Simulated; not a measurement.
Records of electronic-structure calculations.

```
! title: Ca4IrO6: which magnetic order is lowest
! method: PBEsol with U = 2 eV on Ir d; plane-wave spin-polarised DFT, collinear, default PAW files, self-consistent single point (and 2 further levels or steps)
! program: unnamed code
! settings of one run: cutoff 420 eV, 4×4×4 k-mesh, Fermi-Dirac occupations, smearing width 0.1 eV, start orbitals atoms
! cost: 3 runs, 22 s in all on 1 × NVIDIA GB200 with 32 threads of Arm Neoverse V2, shared host (the runs of this entry)
! notes: In doubt: couplings from runs with rigid moments are approximate, which bears on exchange couplings and what follows from them. The run is spin-polarised, with a total moment of 1.79 μB a cell. The program’s warnings: filled band counts differ across k points. Functional: PBEsol with U = 2 eV on Ir d. The cell is a database entry; whether it is the phase that this substance takes at low temperature was not checked, so the results belong to this structure alone. The self-consistent state leaves out spin–orbit coupling, though moments sit on 4d or 5d atoms.
! lowest state found: ferromagnetic (initial ferro ++)
! largest site moment in that state: 0.355 μB
! net moment a cell in that state: 1.79 μB
! next state: antiferromagnetic, 12.6 meV a magnetic atom higher
CELL_PARAMETERS angstrom
4.65150 2.68554 3.69547
-4.65150 2.68554 3.69547
0.00000 -5.37109 3.69547
ATOMIC_POSITIONS crystal
Ca 0.88793 0.61207 0.25000
Ca 0.25000 0.88793 0.61207
Ca 0.61207 0.25000 0.88793
Ca 0.11207 0.38793 0.75000
Ca 0.75000 0.11207 0.38793
Ca 0.38793 0.75000 0.11207
Ca 0.25000 0.25000 0.25000
Ca 0.75000 0.75000 0.75000
Ir 0.00000 0.00000 0.00000
Ir 0.50000 0.50000 0.50000
O 0.94930 0.29540 0.07960
O 0.07960 0.94930 0.29540
O 0.29540 0.07960 0.94930
O 0.42040 0.20460 0.55070
O 0.20460 0.55070 0.42040
O 0.55070 0.42040 0.20460
O 0.05070 0.70460 0.92040
O 0.92040 0.05070 0.70460
O 0.70460 0.92040 0.05070
O 0.57960 0.79540 0.44930
O 0.79540 0.44930 0.57960
O 0.44930 0.57960 0.79540
```

```
! title: Collinear magnetic orders of La3Ni2O7
! method: PBEsol with U = 6 eV on Ni d; plane-wave spin-polarised DFT, collinear, default PAW files, self-consistent single point (and 2 further levels or steps)
! program: unnamed code
! settings of one run: cutoff 420 eV, 6×6×6 k-mesh, Fermi-Dirac occupations, smearing width 0.02 eV, start orbitals atoms
! cost: 6 runs, 67 s in all on 1 × NVIDIA GB200 with 32 threads of Arm Neoverse V2, shared host (the runs of this entry)
! notes: In doubt: couplings from runs with rigid moments are approximate, which bears on exchange couplings and what follows from them. The run is spin-polarised, with a total moment of 6.00 μB a cell. The program’s warnings: filled band counts differ across k points and stability check not made. Functional: PBEsol with U = 6 eV on Ni d. The cell is a database entry; whether it is the phase that this substance takes at low temperature was not checked, so the results belong to this structure alone.
! lowest state found: ferromagnetic (initial ferro ++++)
! largest site moment in that state: 1.44 μB
! net moment a cell in that state: 6 μB
! next state: antiferromagnetic, 13.6 meV a magnetic atom higher
CELL_PARAMETERS angstrom
10.25924 -2.72428 0.00000
10.25924 2.72428 0.00000
0.00000 0.00000 5.39283
ATOMIC_POSITIONS crystal
La 0.24660 0.75340 0.75000
La 0.75340 0.24660 0.25000
La 0.05896 0.57876 0.75000
La 0.57876 0.05896 0.25000
La 0.94104 0.42124 0.25000
La 0.42124 0.94104 0.75000
Ni 0.84088 0.35048 0.75000
Ni 0.35048 0.84088 0.25000
Ni 0.15912 0.64952 0.25000
Ni 0.64952 0.15912 0.75000
O 0.98490 0.42270 0.75000
O 0.42270 0.98490 0.25000
O 0.01510 0.57730 0.25000
O 0.57730 0.01510 0.75000
O 0.08837 0.08837 0.50000
O 0.91163 0.91163 0.00000
O 0.91163 0.91163 0.50000
O 0.08837 0.08837 0.00000
O 0.60442 0.60442 0.00000
O 0.39558 0.39558 0.50000
O 0.39558 0.39558 0.00000
O 0.60442 0.60442 0.50000
O 0.70620 0.29380 0.75000
O 0.29380 0.70620 0.25000
```

[Logs and program files are shortened in this print: banners, set-up blocks, solver, clock and traceback lines can be left out without a mark of their own.]

[Logs are printed without paths, hosts, clocks, repeated set-up lines and the standing remarks that a program may print on its own settings, such as how far it seeks lower states.]

[Hosts, paths, dates, database ids (printed as entryN), source tags and the programs' standing remarks are cut or masked in the printed files.]

[Where a cell is said to come from a database of computed structures, the database is the Materials Project.]
